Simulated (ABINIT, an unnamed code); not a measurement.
# BN (F-43m): response to strain, field and displacements, part 2 of 4

Wanted: the second derivatives of the energy of BN (F-43m) by strain, field and displacement.

ABINIT 10.8.3; DFT LDA, scalar-relativistic, plane waves, PseudoDojo norm-conserving pseudopotentials.

So far. Step 3 (Relaxation): The volume changes by -3.6 % in this run and stands -3.6 % from the first cell. The relaxed cell has a = 3.582 Å (conventional setting).

## Step 6: Linear response at Γ

The derivative of the wavefunctions by k comes first, since the response to a field is built on it; then the field and the displacements that symmetry doesn't supply are solved at q = 0. Strain perturbations add the elastic and piezoelectric tensors.

It reads the wavefunctions written in step 4.

dfpt_gamma.abi

```
ndtset 2

# common to the responses
getwfk_filepath "gso_WFK"
kptopt 2
nqpt 1
qpt 0.0 0.0 0.0
asr 0
chneut 0

# d/dk
rfelfd1 2
rfdir1 1 1 1
iscf1 -3
tolwfr1 1.0d-20

# displacements, field, strain
rfphon2 1
rfatpol2 1 2
rfdir2 1 1 1
rfelfd2 3
getddk2 1
rfstrs2 3
tolvrs2 1.0d-10
prtwf2 0

# basis, mesh and filling
ecut 51.0
ecutsm 3.0
ngkpt 8 8 8
nshiftk 4
shiftk 
    0.5 0.5 0.5
    0.5 0.0 0.0
    0.0 0.5 0.0
    0.0 0.0 0.5
istwfk *1
occopt 1
nband 4
nstep 100
diemac 9.0
prtebands 0
prtgsr 0
useylm 1

# cell and atoms
acell 4.78590593 4.78590593 4.78590593
rprim 
    -0.7071067812 0.0 0.7071067812
    0.0 0.7071067812 0.7071067812
    -0.7071067812 0.7071067812 0.0
ntypat 2
znucl 5 7
natom 2
typat 1 2
xred 
    0.0 0.0 0.0
    0.75 0.75 0.75
pp_dirpath "./pseudo"
pseudos "B.upf, N.upf"
```

On the command line:

```sh
> OMP_NUM_THREADS=1 mpirun -n 4 abinit dfpt_gamma.abi > dfpt_gamma.log
```

Numbers of over 12 decimals in the logs are rounded to 6 here.

dfpt_gamma.abo, the main output file:

```text
[banners, grids, parts of the stress and lines that vanish by symmetry left out]
- input  file    -> dfpt_gamma.abi
- output file    -> dfpt_gamma.abo
- root for input  files -> dfpt_gammai
[...]
DATASET    1 : space group F-4 3 m (#216); Bravais cF (face-center cubic)
[...]
nfft =       32768          nkpt =        1024
[...]
DATASET    2 : space group F-4 3 m (#216); Bravais cF (face-center cubic)
[...]
nfft =       32768          nkpt =        1024
[...]
== DATASET  1 ==================================================================
[...]
cutoff_energies: {ecut:  51.0, pawecutdg:  -1.0, }
[...]
-  7.00000   5.00000  180309                  znucl, zion, pspdat
[...]
Perturbation : derivative vs k along direction   1
[...]
-ETOT  1  -21.114916547019     -2.111E+01 4.034E+01 0.000E+00
 ETOT  2  -21.181475551785     -6.656E-02 2.500E+00 0.000E+00
 ETOT  3  -21.181941717756     -4.662E-04 2.410E-03 0.000E+00
 ETOT  4  -21.181946474588     -4.757E-06 1.850E-05 0.000E+00
 ETOT  5  -21.181946532665     -5.808E-08 9.654E-08 0.000E+00
[...]
At SCF step   13   max residual=  9.97E-21 < tolwfr=  1.00E-20 =>converged.
[...]
Perturbation : derivative vs k along direction   2
[...]
-ETOT  1  -21.114916546757     -2.111E+01 4.034E+01 0.000E+00
[...]
At SCF step   13   max residual=  9.97E-21 < tolwfr=  1.00E-20 =>converged.
[...]
Perturbation : derivative vs k along direction   3
[...]
-ETOT  1  -21.114916546495     -2.111E+01 4.034E+01 0.000E+00
[...]
At SCF step   13   max residual=  9.97E-21 < tolwfr=  1.00E-20 =>converged.
[...]
1        1       1.1229336297    0.0000000000
     1        2      -0.5614668149   -0.0000000000
     1        3      -0.5614668149   -0.0000000000
     2        1      -0.5614668149   -0.0000000000
     2        2       1.1229336297    0.0000000000
     2        3       0.5614668149    0.0000000000
     3        1      -0.5614668149   -0.0000000000
     3        2       0.5614668149    0.0000000000
     3        3       1.1229336297    0.0000000000
[...]
== DATASET  2 ==================================================================
[...]
cutoff_energies: {ecut:  51.0, pawecutdg:  -1.0, }
[...]
Perturbation : displacement of atom   1   along direction   1
[...]
-ETOT  1   6.297497     -1.336E+02 7.385E-01 7.865E+02
[...]
At SCF step    9       vres2   =  2.89E-12 < tolvrs=  1.00E-10 =>converged.
[...]
Perturbation : displacement of atom   2   along direction   1
[...]
-ETOT  1   8.168366     -8.391E+02 3.938E+00 3.030E+03
[...]
At SCF step    9       vres2   =  6.05E-11 < tolvrs=  1.00E-10 =>converged.
[...]
Perturbation : homogeneous electric field along direction   1
[...]
-ETOT  1  -55.279313967055     -5.528E+01 7.137E+00 2.824E+03
[...]
At SCF step   10       vres2   =  3.96E-12 < tolvrs=  1.00E-10 =>converged.
[...]
-ETOT  1   3.859627     -1.001E+01 7.014E+01 4.406E+03
[...]
At SCF step    9       vres2   =  3.85E-12 < tolvrs=  1.00E-10 =>converged.
[...]
-ETOT  1   3.859088     -1.001E+01 7.014E+01 4.405E+03
[...]
-ETOT  1   3.860329     -1.001E+01 7.014E+01 4.407E+03
[...]
-ETOT  1   1.616500     -9.105E+00 5.178E+01 1.994E+03
[...]
-ETOT  1   1.616540     -9.105E+00 4.067E+01 1.994E+03
[...]
At SCF step    8       vres2   =  2.26E-12 < tolvrs=  1.00E-10 =>converged.
[...]
-ETOT  1   1.616457     -9.105E+00 2.197E+01 1.994E+03
[...]
ETOT  7   1.270264     -2.136E-11 6.420E-12 5.020E-10
 ETOT  8   1.270264     -3.375E-13 1.651E-13 2.196E-12
 At SCF step    8       vres2   =  2.20E-12 < tolvrs=  1.00E-10 =>converged.
[...]
Dielectric tensor, in cartesian coordinates,
[...]
1    4   1    4         4.5067380411        -0.0000000000
   1    4   2    4        -0.0000000000        -0.0000000000
   1    4   3    4        -0.0000000000        -0.0000000000
   2    4   1    4        -0.0000000000        -0.0000000000
   2    4   2    4         4.5067380411        -0.0000000000
   2    4   3    4         0.0000000000        -0.0000000000
   3    4   1    4        -0.0000000000        -0.0000000000
   3    4   2    4         0.0000000000        -0.0000000000
   3    4   3    4         4.5067380411        -0.0000000000
  Effective charges, in cartesian coordinates,
[...]
1    1   1    4         1.8784900526         0.0000000000
   2    1   1    4         0.0000000000         0.0000000000
   3    1   1    4        -0.0000000000         0.0000000000
   1    2   1    4        -1.8784900861         0.0000000000
   2    2   1    4        -0.0000000000         0.0000000000
[...]
Effective charges, in cartesian coordinates,
[...]
Rigid-atom elastic tensor , in cartesian coordinates,
[...]
Rigid-atom proper piezoelectric tensor, in cartesian coordinates,
[...]
2    4   2    6        -0.0172803528         0.0000000000
   2    4   3    6         0.0000000000         0.0000000000
   3    4   1    5         0.0000000000         0.0000000000
   3    4   2    5         0.0000000000         0.0000000000
   3    4   3    5         0.0000000000         0.0000000000
   3    4   1    6         0.0000000000         0.0000000000
   3    4   2    6         0.0000000000         0.0000000000
   3    4   3    6        -0.0172803528         0.0000000000
  Phonon wavevector (reduced coordinates) :  0.00000  0.00000  0.00000
 Phonon energies in Hartree :
[...]
Phonon frequencies in cm-1    :
-  1.494984E+00  1.494984E+00  1.494984E+00  1.068317E+03  1.068317E+03
-  1.068317E+03
  Phonon at Gamma, with non-analyticity in the
[...]
Phonon energies in Hartree :
[...]
Phonon frequencies in cm-1    :
-  1.494984E+00  1.494984E+00  1.494984E+00  1.068317E+03  1.068317E+03
-  1.300400E+03
  Phonon at Gamma, with non-analyticity in the
[...]
Phonon energies in Hartree :
[...]
Phonon frequencies in cm-1    :
-  1.494984E+00  1.494984E+00  1.494984E+00  1.068317E+03  1.068317E+03
-  1.300400E+03
  Phonon at Gamma, with non-analyticity in the
[...]
Phonon energies in Hartree :
[...]
Phonon frequencies in cm-1    :
-  1.494984E+00  1.494984E+00  1.494984E+00  1.068317E+03  1.068317E+03
-  1.300400E+03
[...]
fcart2     0.0000000000E+00  0.0000000000E+00  0.0000000000E+00
           strten2     0.0000000000E+00  0.0000000000E+00  0.0000000000E+00
================================================================================
```

Read from the output:

```yaml
miss_of_the_charge_sum_rule: 3.35e-8 e
largest_acoustic_frequency_at_the_zone_centre_before_the_sum_rule: 1.49 cm⁻¹
highest_optical_zone_centre_mode_no_lo_to_term: 1068 cm⁻¹
lowest_optical_zone_centre_mode: 1068 cm⁻¹
mean_high_frequency_dielectric_constant: 4.507
largest_born_charge_in_size_third_of_the_trace: 1.879 e
```

Born charge (rows field, columns displacement), before the sum rule (e), principal values of the symmetric part by kind of site:

```
atom  atoms with these values    low  middle   high   mean
  B1                        1   1.88    1.88   1.88   1.88
  N2                        1  -1.88   -1.88  -1.88  -1.88
```

In full for B1:

```
1.88 0.00 0.00
0.00 1.88 0.00
0.00 0.00 1.88
```

High-frequency dielectric tensor:

```
4.51 0.00 0.00
0.00 4.51 0.00
0.00 0.00 4.51
```

The acoustic modes at Γ come out as far as 1.5 cm⁻¹ from zero, where they should vanish, a small numerical error; the Born charges miss their sum rule by 3.4e-8 e, which is good.

## Step 7: Modes with the sum rule

anaddb reads the merged derivatives, imposes the acoustic sum rule and charge neutrality, and adds the LO-TO term along chosen directions. Relaxed-ion constants follow from the clamped ones, the internal strain and the force constants.

anaddb.abi

```
ddb_filepath "gamma_DDB"
output_file "anaddb.abo"
outdata_prefix "anaddb"
asr 1
chneut 1
enunit 2
eivec 1
nph1l 1
qph1l 0.0 0.0 0.0 1.0
dieflag 3
nph2l 3
qph2l 
    1.0 0.0 0.0 0.0
    0.0 0.0 1.0 0.0
    1.0 1.0 1.0 0.0
elaflag 3
instrflag 1
piezoflag 3
```

mrgddb.in

```
gamma_DDB
merged
2
dfpt_gammao_DS2_DDB
gso_DDB
```

On the command line:

```sh
> mrgddb < mrgddb.in > mrgddb.log
> OMP_NUM_THREADS=1 anaddb anaddb.abi > anaddb.log
```

anaddb.abo, the main output file:

```text
[banners, grids, parts of the stress and lines that vanish by symmetry left out]
-outvars_anaddb: echo values of input variables ----------------------

 Flags :
[...]
Dielectric Tensor and Effective Charges
[...]
Effective charge tensors after
[...]
Phonon wavevector (reduced coordinates) :  0.00000  0.00000  0.00000
 Phonon energies in Hartree :
[...]
Phonon energies in meV     :
-  0.000000E+00  0.000000E+00  0.000000E+00  1.324543E+02  1.324543E+02
-  1.324543E+02
 Phonon frequencies in cm-1    :
-  0.000000E+00  0.000000E+00  0.000000E+00  1.068316E+03  1.068316E+03
-  1.068316E+03
 Phonon frequencies in Thz     :
-  0.000000E+00  0.000000E+00  0.000000E+00  3.202732E+01  3.202732E+01
-  3.202732E+01
 Phonon energies in Kelvin  :
-  0.000000E+00  0.000000E+00  0.000000E+00  1.537069E+03  1.537069E+03
-  1.537069E+03
[...]
-  1  0.00000000E+00 -5.75031643E-06 -4.70152226E-03
-     0.00000000E+00  0.00000000E+00  0.00000000E+00
-  2  0.00000000E+00 -5.75031672E-06 -4.70152250E-03
-     0.00000000E+00  0.00000000E+00  0.00000000E+00
[...]
-  1  6.86403948E-07 -4.70152221E-03  5.75031646E-06
-     0.00000000E+00  0.00000000E+00  0.00000000E+00
-  2  6.86403983E-07 -4.70152245E-03  5.75031675E-06
-     0.00000000E+00  0.00000000E+00  0.00000000E+00
[...]
-  1  4.70152573E-03  6.86404205E-07  0.00000000E+00
-     0.00000000E+00  0.00000000E+00  0.00000000E+00
-  2  4.70152596E-03  6.86404240E-07  0.00000000E+00
-     0.00000000E+00  0.00000000E+00  0.00000000E+00
[...]
-  1  3.10292158E-07 -1.11080511E-06  5.35148649E-03
-     0.00000000E+00  0.00000000E+00  0.00000000E+00
-  2 -2.39496725E-07  8.57366767E-07 -4.13050556E-03
-     0.00000000E+00  0.00000000E+00  0.00000000E+00
[...]
-  1  2.01152459E-07 -5.35148649E-03 -1.11081677E-06
-     0.00000000E+00  0.00000000E+00  0.00000000E+00
-  2 -1.55258049E-07  4.13050557E-03  8.57375770E-07
-     0.00000000E+00  0.00000000E+00  0.00000000E+00
[...]
-  1  5.35148660E-03  2.01216862E-07 -3.10250398E-07
-     0.00000000E+00  0.00000000E+00  0.00000000E+00
-  2 -4.13050565E-03 -1.55307758E-07  2.39464492E-07
-     0.00000000E+00  0.00000000E+00  0.00000000E+00
[...]
-     1         -0.000000     0.000000     0.000000     0.000000
-     2         -0.000000     0.000000    -0.000000     0.000000
-     3         -0.000000    -0.000000     0.000000     0.000000
-     4          0.000153    -0.000547     2.634831     2.634831
-     5          0.000099    -2.634831    -0.000547     2.634831
-     6          2.634831     0.000099    -0.000153     2.634831
[...]
-   1     Real    0.0000E+00  0.0000E+00  0.0000E+00  0.0000E+00  0.0000E+00  0.0000E+00  0.0000E+00
[...]
-   2     Real    0.0000E+00  0.0000E+00  0.0000E+00  0.0000E+00  0.0000E+00  0.0000E+00  0.0000E+00
[...]
-   3     Real    0.0000E+00  0.0000E+00  0.0000E+00  0.0000E+00  0.0000E+00  0.0000E+00  0.0000E+00
[...]
-   4     Real    1.0666E-12  1.3669E-11  3.1726E-04 -3.8184E-12  1.8396E-08 -6.5854E-08  3.1726E-04
[...]
-   5     Real    4.4825E-13  3.1726E-04  1.3670E-11 -1.1925E-08 -2.4753E-12  6.5854E-08  3.1726E-04
[...]
-   6     Real    3.1726E-04  4.4854E-13  1.0663E-12  1.1929E-08 -1.8393E-08 -6.9158E-13  3.1726E-04
[...]
Phonon at Gamma, with non-analyticity in the
[...]
Phonon energies in Hartree :
[...]
Phonon energies in meV     :
-  0.000000E+00  0.000000E+00  0.000000E+00  1.324543E+02  1.324543E+02
-  1.612289E+02
 Phonon frequencies in cm-1    :
-  0.000000E+00  0.000000E+00  0.000000E+00  1.068316E+03  1.068316E+03
-  1.300399E+03
 Phonon frequencies in Thz     :
-  0.000000E+00  0.000000E+00  0.000000E+00  3.202732E+01  3.202732E+01
-  3.898498E+01
 Phonon energies in Kelvin  :
-  0.000000E+00  0.000000E+00  0.000000E+00  1.537069E+03  1.537069E+03
-  1.870984E+03
[...]
-  1  0.00000000E+00  5.77163412E-06  4.70152223E-03
-     0.00000000E+00  0.00000000E+00  0.00000000E+00
-  2  0.00000000E+00  5.77163441E-06  4.70152247E-03
-     0.00000000E+00  0.00000000E+00  0.00000000E+00
[...]
Phonon at Gamma, with non-analyticity in the
[...]
Phonon energies in Hartree :
[...]
Phonon energies in meV     :
-  0.000000E+00  0.000000E+00  0.000000E+00  1.324543E+02  1.324543E+02
-  1.612289E+02
 Phonon frequencies in cm-1    :
-  0.000000E+00  0.000000E+00  0.000000E+00  1.068316E+03  1.068316E+03
-  1.300399E+03
 Phonon frequencies in Thz     :
-  0.000000E+00  0.000000E+00  0.000000E+00  3.202732E+01  3.202732E+01
-  3.898498E+01
 Phonon energies in Kelvin  :
-  0.000000E+00  0.000000E+00  0.000000E+00  1.537069E+03  1.537069E+03
-  1.870984E+03
[...]
Phonon at Gamma, with non-analyticity in the
[...]
Phonon energies in Hartree :
[...]
Phonon energies in meV     :
-  0.000000E+00  0.000000E+00  0.000000E+00  1.324543E+02  1.324543E+02
-  1.612289E+02
 Phonon frequencies in cm-1    :
-  0.000000E+00  0.000000E+00  0.000000E+00  1.068316E+03  1.068316E+03
-  1.300399E+03
 Phonon frequencies in Thz     :
-  0.000000E+00  0.000000E+00  0.000000E+00  3.202732E+01  3.202732E+01
-  3.898498E+01
 Phonon energies in Kelvin  :
-  0.000000E+00  0.000000E+00  0.000000E+00  1.537069E+03  1.537069E+03
-  1.870984E+03
[...]
-  1  1.16817700E-06 -4.70152253E-03 -5.41019463E-06
-     0.00000000E+00  0.00000000E+00  0.00000000E+00
-  2  1.16820280E-06 -4.70152274E-03 -5.41016916E-06
-     0.00000000E+00  0.00000000E+00  0.00000000E+00
[...]
-  1  4.70152535E-03  1.16628638E-06  1.66884101E-06
-     0.00000000E+00  0.00000000E+00  0.00000000E+00
-  2  4.70152556E-03  1.16626071E-06  1.66881536E-06
-     0.00000000E+00  0.00000000E+00  0.00000000E+00
[...]
-  1  1.05877891E-03  3.14191071E-03 -4.20068962E-03
-     0.00000000E+00  0.00000000E+00  0.00000000E+00
-  2 -8.17210732E-04 -2.42506072E-03  3.24227145E-03
-     0.00000000E+00  0.00000000E+00  0.00000000E+00
[...]
-  1  4.23925228E-03 -3.03655557E-03 -1.20269670E-03
-     0.00000000E+00  0.00000000E+00  0.00000000E+00
-  2 -3.27203575E-03  2.34374313E-03  9.28292621E-04
-     0.00000000E+00  0.00000000E+00  0.00000000E+00
[...]
Direction                     Dielectric constant
[...]
Elastic Tensor (clamped ion) (unit:10^2GP):
[...]
Elastic Tensor (relaxed ion) (unit:10^2GP):
[...]
Calculation of the tensor related to piezoelectric effetc
[...]
Proper piezoelectric constants (clamped ion) (unit:c/m^2)
[...]
Increase cutoff energy or k-points sampling.
[...]
Proper piezoelectric constants (relaxed ion) (unit:c/m^2)
[...]
-0.00000000     -0.69980302      0.00000000
     -0.00000000      0.00000000     -0.69980302
-
```

Read from the output:

```yaml
miss_of_the_charge_sum_rule: 0 e
mean_static_dielectric_constant: 6.678
highest_mode_moved_by_the_lo_to_term: 1300 cm⁻¹
```

No LO-TO term; unit eigenvectors of the mass-weighted matrix, from anaddb's displacements. The modes at Γ (shares of kinetic energy by element, %):

```
mode  frequency (cm⁻¹)  symmetry  B %  N %
   1               0.0  acoustic   44   56
   2               0.0  acoustic   44   56
   3               0.0  acoustic   44   56
   4            1068.3        T2   56   44
   5            1068.3        T2   56   44
   6            1068.3        T2   56   44
```

Displacements in mode 4 (1068.3 cm⁻¹), the largest set to 1:
```
B1   0.00  0.00  1.00
N2   0.00  0.00 -0.77
```

Trace of the oscillator strength, degenerate modes summed. Lines of the infrared spectrum (strongest = 100):

```
position (cm⁻¹)  lines merged  IR intensity, relative
           1068             3                     100
```

Static dielectric tensor (ions relaxed, fixed cell):

```
6.68 0.00 0.00
0.00 6.68 0.00
0.00 0.00 6.68
```

C, clamped ions (GPa):

```
822.2 189.5 189.5   0.0   0.0   0.0
189.5 822.2 189.5   0.0   0.0   0.0
189.5 189.5 822.2   0.0   0.0   0.0
  0.0   0.0   0.0 482.1   0.0   0.0
  0.0   0.0   0.0   0.0 482.1   0.0
  0.0   0.0   0.0   0.0   0.0 482.1
```

C, relaxed ions (GPa):

```
822.2 189.5 189.5   0.0   0.0   0.0
189.5 822.2 189.5   0.0   0.0   0.0
189.5 189.5 822.2   0.0   0.0   0.0
  0.0   0.0   0.0 477.8   0.0   0.0
  0.0   0.0   0.0   0.0 477.8   0.0
  0.0   0.0   0.0   0.0   0.0 477.8
```

Piezoelectric e, clamped ions (C/m²). Tensor:

```
field along  xx  yy  zz       yz       xz       xy
          x   0   0   0  -0.9887        0        0
          y   0   0   0        0  -0.9887        0
          z   0   0   0        0        0  -0.9887
```

Piezoelectric e, relaxed ions (C/m²). Tensor:

```
field along  xx  yy  zz       yz       xz       xy
          x   0   0   0  -0.6998        0        0
          y   0   0   0        0  -0.6998        0
          z   0   0   0        0        0  -0.6998
```

The rule moves no optical mode by more than 0.1 cm⁻¹.

(Continued in part 3 of 4.)

[Host names and launcher messages were left out of these logs when they were recorded.]

[Logs are printed without paths, hosts, clocks, repeated set-up lines and the standing remarks that a program may print on its own settings, such as how far it seeks lower states.]

[Hosts, paths, dates, database ids (printed as entryN), source tags and the programs' standing remarks are cut or masked in the printed files.]
